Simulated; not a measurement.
# Cr2GeC: which magnetic order is lowest

Does Cr2GeC prefer parallel or opposed moments?

Main program and level: unnamed code; LDA; plane-wave spin-polarised DFT, collinear, default PAW files, self-consistent single point.

## Step 1: The structure

Symmetry: P6_3/mmc, No. 194, hexagonal system. The conventional cell has a = 2.982 Å, b = 2.982 Å, c = 12.217 Å, α = 90.00°, β = 90.00°, γ = 120.00°. Cr has 3 C at 2.03 Å and 3 Ge at 2.62 Å nearest. Nearest to Ge lie 6 Cr at 2.62 Å. Nearest to C lie 6 Cr at 2.03 Å. Farther neighbours are not listed.

## Step 2: Run 1 (ferro ++++)

The density is converged from the given moments; the state reached depends on that start.

All moments start parallel, the simplest order.

Contents of input.yaml:

```yaml
crystal:
  lattice:
    - [2.9820174295, 0.0, 0.0]
    - [-1.4910087147, 2.5825028484, 0.0]
    - [0.0, 0.0, 12.21742986]
  atoms:
    - { symbol: Cr, position: [0.66666667, 0.33333333, 0.58877519], spin: 2.5 }
    - { symbol: Cr, position: [0.33333333, 0.66666667, 0.41122481], spin: 2.5 }
    - { symbol: Cr, position: [0.33333333, 0.66666667, 0.08877519], spin: 2.5 }
    - { symbol: Cr, position: [0.66666667, 0.33333333, 0.91122481], spin: 2.5 }
    - { symbol: Ge, position: [0.66666667, 0.33333333, 0.25] }
    - { symbol: Ge, position: [0.33333333, 0.66666667, 0.75] }
    - { symbol: C, position: [0.0, 0.0, 0.5] }
    - { symbol: C, position: [0.0, 0.0, 0.0] }
magnetization:
  spin_polarized: true
kpoints:
  mp_grid: { grid: [18, 18, 4] }
hamiltonian:
  xc: lda
scf:
  occupations: { method: fermi_dirac, width: 0.15 }
  lower_state_search: "off"
checkpoint:
  write: ground.run
  compress: false
  write_wavefunctions: false
  write_every: 100000
```

The run is started by

```sh
> dft run input.yaml --threads 4 --pin off --max-ram 8192MiB --backend cpu --events-out ev --progress --plain --runs-dir out
```

Numbers of over 12 decimals in the logs are rounded to 6 here.

The log of the run:

```text
band count auto-derived: 63 (N_el = 92.0; filled up to band 46; 62 by the electrons, moments and atoms)
Engine: dft, aarch64-unknown-linux-gnu
Pseudopotentials: kind: paw
Pseudopotential: Cr, paw, valence charge 14, recommended cutoff 420 eV (normal), Cr.paw
Pseudopotential: Ge, paw, valence charge 14, recommended cutoff 420 eV (normal), Ge.paw
Pseudopotential: C, paw, valence charge 4, recommended cutoff 420 eV (normal), C.paw
Functional definition: SPW92
  exchange = slater_x
  correlation = pw_c
Crystal: 8 atoms, lattice volume = 94.087 Å³
Basis set: ecut = 420 eV, 1805 PW (Γ)
Bands: 63, of which v1, the nominal top of the filled ones, is band 46 counted from 1 (45 counted from 0)
Symmetry: 24 space group operations
Space group: P63/mmc (ITA 194), of the structure as read, at distance tolerance 4.5e-5 Å
Magnetic group: BNS 194.263 (UNI 1493), of the structure as read, at distance tolerance 4.5e-5 Å
k-points: 111 of 1296
Non-local potential: Cr, projectors of the file, l = 0: 3, l = 1: 2, l = 2: 3, l = 3: 1
Non-local potential: Ge, projectors of the file, l = 0: 2, l = 1: 2, l = 2: 3, l = 3: 1
Non-local potential: C, projectors of the file, l = 0: 2, l = 1: 2, l = 2: 1
PAW form: soft (Blöchl's): semilocal exchange-correlation on the pseudo side does not see the compensation charge
PAW frozen core: Cr, regenerated for the run's functional, and the local potential with it (the file was generated under x = pbe(κ = 0.804, μ = 0.219515), c = pbe(β = 0.066725))
PAW frozen core: Ge, regenerated for the run's functional, and the local potential with it (the file was generated under x = pbe(κ = 0.804, μ = 0.219515), c = pbe(β = 0.066725))
PAW frozen core: C, regenerated for the run's functional, and the local potential with it (the file was generated under x = pbe(κ = 0.804, μ = 0.219515), c = pbe(β = 0.066725))
PAW one-centre angular grid: Cr, 590 points (default); XC on 64 Gauss nodes
PAW one-centre angular grid: Ge, 590 points (default); XC on 64 Gauss nodes
PAW one-centre angular grid: C, 110 points (default); XC on 64 Gauss nodes
Initial density: superposition of atomic densities (chi_scale 0.1, normalization cell, long waves kept (reshape's long-wave potential 0.21 eV rms))
Starting moments: Σ|m| = 10 μB on 4 of 8 sites
Initial wavefunctions: pseudopotential atomic-orbital guess
Functional: x = slater, c = lda
SCF iter   1: F=—  HF=-22219.489806 eV  |F-HF|=—  |Δ(HF+E_count)|=         —  Δρ=2.09e-1 (↑2.09e-1 ↓6.40e-2)  dr2=6.16e1  dr2_m=8.53e0  M=4.685 μB ∫|m|=5.163 μB  β_m=0.30  ethr=3.10e-3  ⟨swp⟩=5.8  Hψ=45469  notcnv=0
preconditioner: auto → Kerker (q_TF=auto, 2.718 Å⁻¹)  [metal: Δε(μ)=0.002 eV  Ē_g=15.458 eV  σ=0.150 eV  W_gap=0.00  n_scr=40 (ndim 8)  ℏωp=29.7 eV  f_vac=0.000  D(μ)=6.70/eV (n_scr^D=78)]
spin=Collinear: Kerker preconditioning applied to the charge; magnetization (m = ρ↑ − ρ↓) channel mixes plain (no charge-response kernel on spin).
SCF iter   2: F=—  HF=-22210.760278 eV  |F-HF|=—  |Δ(HF+E_count)|=    8.73e0  Δρ=6.21e-2 (↑6.21e-2 ↓4.09e-2)  dr2=3.68e0  dr2_m=1.69e0  M=5.759 μB ∫|m|=6.405 μB  β_m=0.30  ethr=3.10e-3  ⟨swp⟩=3.0  Hψ=32269  notcnv=0  defer=96
SCF iter   3: F=—  HF=-22210.207479 eV  |F-HF|=—  |Δ(HF+E_count)|=   5.53e-1  Δρ=3.66e-2 (↑3.15e-2 ↓3.66e-2)  dr2=5.24e-1  dr2_m=8.22e-1  M=5.686 μB ∫|m|=6.379 μB  β_m=1.00  ethr=3.10e-3  ⟨swp⟩=2.0  Hψ=18795  notcnv=0  defer=153
SCF iter   4: F=—  HF=-22210.259949 eV  |F-HF|=—  |Δ(HF+E_count)|=   5.25e-2  Δρ=1.19e-2 (↑1.19e-2 ↓8.96e-3)  dr2=6.31e-2  dr2_m=7.42e-2  M=5.129 μB ∫|m|=5.894 μB  β_m=0.30  ethr=5.69e-4  ⟨swp⟩=2.0  Hψ=26757  notcnv=0  defer=160
SCF iter   5: F=—  HF=-22210.278956 eV  |F-HF|=—  |Δ(HF+E_count)|=   1.90e-2  Δρ=1.26e-2 (↑5.59e-3 ↓1.26e-2)  dr2=1.20e-1  dr2_m=5.98e-2  M=5.014 μB ∫|m|=5.765 μB  β_m=0.30  ethr=6.86e-5  ⟨swp⟩=2.0  Hψ=26877  notcnv=0  defer=160
Mixer restart at iter 5: flushing history
spin-set hold released at iteration 5 (site moments contracting): the magnetisation degrees of freedom join the quasi-Newton model from the next iteration; the mixer history was flushed
SCF iter   6: F=—  HF=-22210.273135 eV  |F-HF|=—  |Δ(HF+E_count)|=   5.82e-3  Δρ=1.09e-2 (↑9.78e-3 ↓1.09e-2)  dr2=1.32e-2  dr2_m=9.04e-2  M=4.793 μB ∫|m|=5.513 μB  β_m=0.65  ethr=6.86e-5  ⟨swp⟩=1.3  Hψ=16500  notcnv=0  defer=159
SCF iter   7: F=—  HF=-22210.318937 eV  |F-HF|=—  |Δ(HF+E_count)|=   4.58e-2  Δρ=1.22e-2 (↑7.83e-3 ↓1.22e-2)  dr2=2.61e-2  dr2_m=8.49e-2  M=4.307 μB ∫|m|=4.952 μB  β_m=0.37  ethr=1.43e-5  ⟨swp⟩=2.0  Hψ=27111  notcnv=0  defer=159
SCF iter   8: F=—  HF=-22210.362587 eV  |F-HF|=—  |Δ(HF+E_count)|=   4.36e-2  Δρ=1.15e-2 (↑1.15e-2 ↓7.62e-3)  dr2=1.54e-2  dr2_m=7.84e-2  M=3.770 μB ∫|m|=4.328 μB  β_m=0.39  ethr=1.43e-5  ⟨swp⟩=1.5  Hψ=19367  notcnv=0  defer=159
SCF iter   9: F=—  HF=-22210.408149 eV  |F-HF|=—  |Δ(HF+E_count)|=   4.56e-2  Δρ=6.30e-3 (↑4.73e-3 ↓6.30e-3)  dr2=3.02e-3  dr2_m=2.60e-2  M=3.048 μB ∫|m|=3.478 μB  β_m=0.73  ethr=1.43e-5  ⟨swp⟩=2.2  Hψ=24079  notcnv=0  defer=159
[...]
SCF iter  11: F=—  HF=-22210.460600 eV  |F-HF|=—  |Δ(HF+E_count)|=   1.26e-2  Δρ=1.34e-3 (↑8.61e-4 ↓1.34e-3)  dr2=5.47e-4  dr2_m=8.13e-4  M=0.798 μB ∫|m|=0.885 μB  β_m=0.96  ethr=3.28e-6  ⟨swp⟩=2.2  Hψ=26779  notcnv=0  defer=173
SCF iter  12: F=—  HF=-22210.462714 eV  |F-HF|=—  |Δ(HF+E_count)|=   2.11e-3  Δρ=8.36e-4 (↑8.36e-4 ↓5.50e-4)  dr2=3.03e-4  dr2_m=3.15e-4  M=0.514 μB ∫|m|=0.569 μB  β_m=0.97  ethr=5.94e-7  ⟨swp⟩=2.0  Hψ=25410  notcnv=0  defer=176
SCF iter  13: F=—  HF=-22210.463529 eV  |F-HF|=—  |Δ(HF+E_count)|=   8.15e-4  Δρ=4.43e-4 (↑4.43e-4 ↓2.07e-4)  dr2=1.54e-4  dr2_m=6.15e-5  M=0.217 μB ∫|m|=0.241 μB  β_m=0.99  ethr=3.30e-7  ⟨swp⟩=2.1  Hψ=25417  notcnv=0  defer=176
SCF iter  14: F=—  HF=-22210.463628 eV  |F-HF|=—  |Δ(HF+E_count)|=   9.91e-5  Δρ=2.45e-4 (↑7.47e-5 ↓2.45e-4)  dr2=3.07e-5  dr2_m=1.53e-5  M=0.125 μB ∫|m|=0.140 μB  β_m=0.87  ethr=1.68e-7  ⟨swp⟩=2.0  Hψ=22952  notcnv=0  defer=175
SCF iter  15: F=—  HF=-22210.463652 eV  |F-HF|=—  |Δ(HF+E_count)|=   2.35e-5  Δρ=1.44e-4 (↑6.77e-5 ↓1.44e-4)  dr2=2.70e-5  dr2_m=4.35e-6  M=0.069 μB ∫|m|=0.077 μB  β_m=0.94  ethr=3.34e-8  ⟨swp⟩=2.0  Hψ=24395  notcnv=0  defer=177
SCF iter  16: F=—  HF=-22210.463667 eV  |F-HF|=—  |Δ(HF+E_count)|=   1.52e-5  Δρ=3.95e-5 (↑3.95e-5 ↓3.60e-5)  dr2=1.84e-6  dr2_m=4.83e-7  M=-0.018 μB ∫|m|=0.020 μB  β_m=0.97  ethr=2.93e-8  ⟨swp⟩=2.1  Hψ=25247  notcnv=0  defer=177
SCF iter  17: F=—  HF=-22210.463667 eV  |F-HF|=—  |Δ(HF+E_count)|=   2.48e-7  Δρ=4.92e-5 (↑2.10e-5 ↓4.92e-5)  dr2=3.04e-6  dr2_m=3.65e-7  M=-0.020 μB ∫|m|=0.022 μB  β_m=0.97  ethr=2.00e-9  ⟨swp⟩=2.0  Hψ=24481  notcnv=0  defer=177
iter 18 did not close the SCF: its close was put off for a magnetic moment that had not settled (scf_convergence_deferred on its scf_iter line)
SCF iter  18: F=-22210.463668 eV  HF=-22210.463668 eV  |F-HF|=1.71e-8  |Δ(HF+E_count)|=   1.17e-6  Δρ=5.20e-6 (↑2.16e-6 ↓5.20e-6)  dr2=2.25e-8  dr2_m=3.31e-9  M=-0.002 μB ∫|m|=0.002 μB  β_m=0.98  ethr=1.09e-10  ⟨swp⟩=2.0  Hψ=40393  notcnv=0
SCF iter  19: F=-22210.463668 eV  HF=-22210.463668 eV  |F-HF|=2.00e-9  |Δ(HF+E_count)|=   1.00e-8  Δρ=8.51e-7 (↑8.51e-7 ↓6.85e-7)  dr2=2.04e-9  dr2_m=1.60e-11  M=0.000 μB ∫|m|=0.000 μB  ethr=2.44e-11  ⟨swp⟩=1.0  Hψ=39281  notcnv=0
WARN: the starting moments were not kept: the SCF closed with an absolute magnetisation of 1.2e-4 μB, where they sum to 10 μB in size (4 sites). That is at most 0.1 of that sum. Measured as dr2_m measures the in/out step, that magnetisation stands 3.9e-9 eV from none, at or under the dr2_threshold of 1.0e-7 eV: it is no larger than a step whose dr2_m would equal this threshold. The system may hold no moment; this SCF [...]
SCF 1 converged in 19 iterations: F = -22210.463668 eV  dr2 = 2.04e-9
  greatest PAW one-centre occupation: 1.000 electrons in one spin orbital (limit 2), on the Cr atom at site 3 (counted from 0), in its partial waves of l = 0
SCF converged after 19 iterations
Magnetization: 0.0001 μB (46.0001 up, 45.9999 down)
Absolute magnetization: 0.0001 μB (∫|ρ↑−ρ↓|, with the PAW one-centre terms)
Spin contamination: 0.0000 ħ² per cell (⟨S²⟩ above its minimum at these occupations)
Per-site moments (μB) at R_I (Å): [(2.576449763884124e-5, 0.839365), (2.576449763896725e-5, 0.839365), (2.5764497638931906e-5, 0.839365), (2.5764497638769357e-5, 0.839365), (-4.478996054735445e-7, 1.079148), (-4.478996053922887e-7, 1.079148), (-2.0674527141666142e-6, 0.839365), (-2.067452714168128e-6, 0.839365)]
Free energy (F): -22210.463668 eV
Harris-Foulkes:  -22210.463668 eV  (|F-HF|=2.00e-9)
Internal energy: -22209.806007 eV  (E = F + TS)
E sigma→0 (E₀):  -22210.134837 eV
Entropy (-TS):   -0.657661 eV (-82.208 meV/atom)
Fermi energy:    15.459120 eV
--- Per-component energies (eV) ---
  E_band       = -847.776158
  E_kinetic    = 1772.334892
  E_local      = -9506.816278  (includes V_loc(G=0)·N_el)
  E_nonlocal   = 1229.932191
  E_hartree    = 4111.802208
  E_xc         = -801.423862
  E_vxc        = -961.559160  (∫ρ·V_xc dr)
  E_paw        = -8627.235212  (= ΣΔE_a)
  E_vpaw       = -1605.277751  (= ΣTr[D̂ρ^β])
  E_aug_tail   = 0.001980  (compensation charges beyond the density's cutoff)
  E_ewald      = -10393.804743
  E_core_change = 5.402816  (= ΣΔE_core)
  E_smearing   = -0.657661  (= −TS)
  E_closure    = 0.000000  (closes the sum)
  Σ components = -22210.463668   (vs F -22210.463668, Δ=0.00e0)
```

Wall time 66 s (4 threads of Arm Neoverse N1, shared host); peak memory 1.1 GiB; 4.3 min of CPU time.

The site moment vanishes on all atoms.

The run ends non-magnetic by the rule used here (no moment over 0.15 μB; the largest is 0.000).

## Step 3: Start 2: antiferro +−+−

Opposed moments come next; the k mesh has the same density, so that energies compare.

input.yaml, the sections that differ from step 2:

```yaml
crystal:
  lattice:
    - [2.9820174295, 0.0, 0.0]
    - [-1.4910087147, 2.5825028484, 0.0]
    - [0.0, 0.0, 12.21742986]
  atoms:
    - { symbol: Cr, position: [0.66666667, 0.33333333, 0.58877519], spin: 2.5 }
    - { symbol: Cr, position: [0.33333333, 0.66666667, 0.41122481], spin: -2.5 }
    - { symbol: Cr, position: [0.33333333, 0.66666667, 0.08877519], spin: 2.5 }
    - { symbol: Cr, position: [0.66666667, 0.33333333, 0.91122481], spin: -2.5 }
    - { symbol: Ge, position: [0.66666667, 0.33333333, 0.25] }
    - { symbol: Ge, position: [0.33333333, 0.66666667, 0.75] }
    - { symbol: C, position: [0.0, 0.0, 0.5] }
    - { symbol: C, position: [0.0, 0.0, 0.0] }
# magnetization, kpoints, hamiltonian, scf, checkpoint: as in step 2
```

The log of the run:

```text
[...]
Crystal: 8 atoms, lattice volume = 94.087 Å³
Basis set: ecut = 420 eV, 1805 PW (Γ)
Bands: 63, of which v1, the nominal top of the filled ones, is band 46 counted from 1 (45 counted from 0)
Symmetry: 12 space group operations
[...]
k-points: 111 of 1296 (time reversal used)
[...]
Starting moments: Σ|m| = 10 μB on 4 of 8 sites
Starting magnetic order: antiferromagnet; an inversion exchanges its spin sublattices: spin-degenerate at every k-point
[...]
SCF iter   1: F=—  HF=-22219.720692 eV  |F-HF|=—  |Δ(HF+E_count)|=         —  Δρ=1.54e-1 (↑1.54e-1 ↓1.54e-1)  dr2=6.29e1  dr2_m=8.00e0  M=-0.000 μB ∫|m|=5.309 μB  β_m=0.30  ethr=3.10e-3  ⟨swp⟩=5.7  Hψ=45896  notcnv=0  defer=2
[...]
SCF iter  26: F=-22210.463668 eV  HF=-22210.463668 eV  |F-HF|=1.60e-10  |Δ(HF+E_count)|=  5.09e-11  Δρ=2.54e-7 (↑2.51e-7 ↓2.54e-7)  dr2=1.41e-10  dr2_m=1.74e-11  M=-0.000 μB ∫|m|=0.000 μB  ethr=1.79e-12  ⟨swp⟩=1.0  Hψ=34934  notcnv=0
[...]
SCF 1 converged in 26 iterations: F = -22210.463668 eV  dr2 = 1.41e-10
[...]
SCF converged after 26 iterations
Magnetization: -0.0000 μB (46.0000 up, 46.0000 down)
Absolute magnetization: 0.0000 μB (∫|ρ↑−ρ↓|, with the PAW one-centre terms)
[...]
Per-site moments (μB) at R_I (Å): [(5.133482319870173e-7, 0.839365), (-9.605961981627334e-6, 0.839365), (5.133482318583402e-7, 0.839365), (-9.605961981531888e-6, 0.839365), (1.4436942359553784e-7, 1.079148), (1.4436942333798657e-7, 1.079148), (4.753040370469221e-7, 0.839365), (4.7530403705568136e-7, 0.839365)]
Free energy (F): -22210.463668 eV
[...]
Internal energy: -22209.806005 eV  (E = F + TS)
E sigma→0 (E₀):  -22210.134837 eV
Entropy (-TS):   -0.657663 eV (-82.208 meV/atom)
Fermi energy:    15.459107 eV
[...]
```

Run time: 2.5 min. Hardware: 4 threads; peak memory 1.1 GiB.

The site moment vanishes on all atoms.

The run ends non-magnetic by the rule used here (no moment over 0.15 μB; the largest is 0.000).

## Step 4: Results

```yaml
lowest_state_found: non-magnetic
starts_that_kept_a_moment: 0 of 2
```

**Reading.** None of the 2 starts keeps a moment, so these runs find no magnetism at this level; orders in larger cells may still exist. The runs' energies spread over under 0.001 meV an atom.

To bear in mind: Only free energies at a smearing of 0.15 eV are compared; with states at the Fermi level the differences shift at zero width. Only 1 distinct end states were reached, which is no proof of the ground state: further patterns and wavevectors are not in the ranking. The cell is a computed entry of a database, at its computed volume; whether it is the phase that this substance takes at low temperature was not checked, so the results belong to this structure alone. The program's own search for lower states was off in the run that this rests on.

[Logs and program files are shortened in this print: banners, set-up blocks, solver, clock and traceback lines can be left out without a mark of their own.]

[Logs are printed without paths, hosts, clocks, repeated set-up lines and the standing remarks that a program may print on its own settings, such as how far it seeks lower states.]

[Hosts, paths, dates, database ids (printed as entryN), source tags and the programs' standing remarks are cut or masked in the printed files.]

[Where a cell is said to come from a database of computed structures, the database is the Materials Project.]
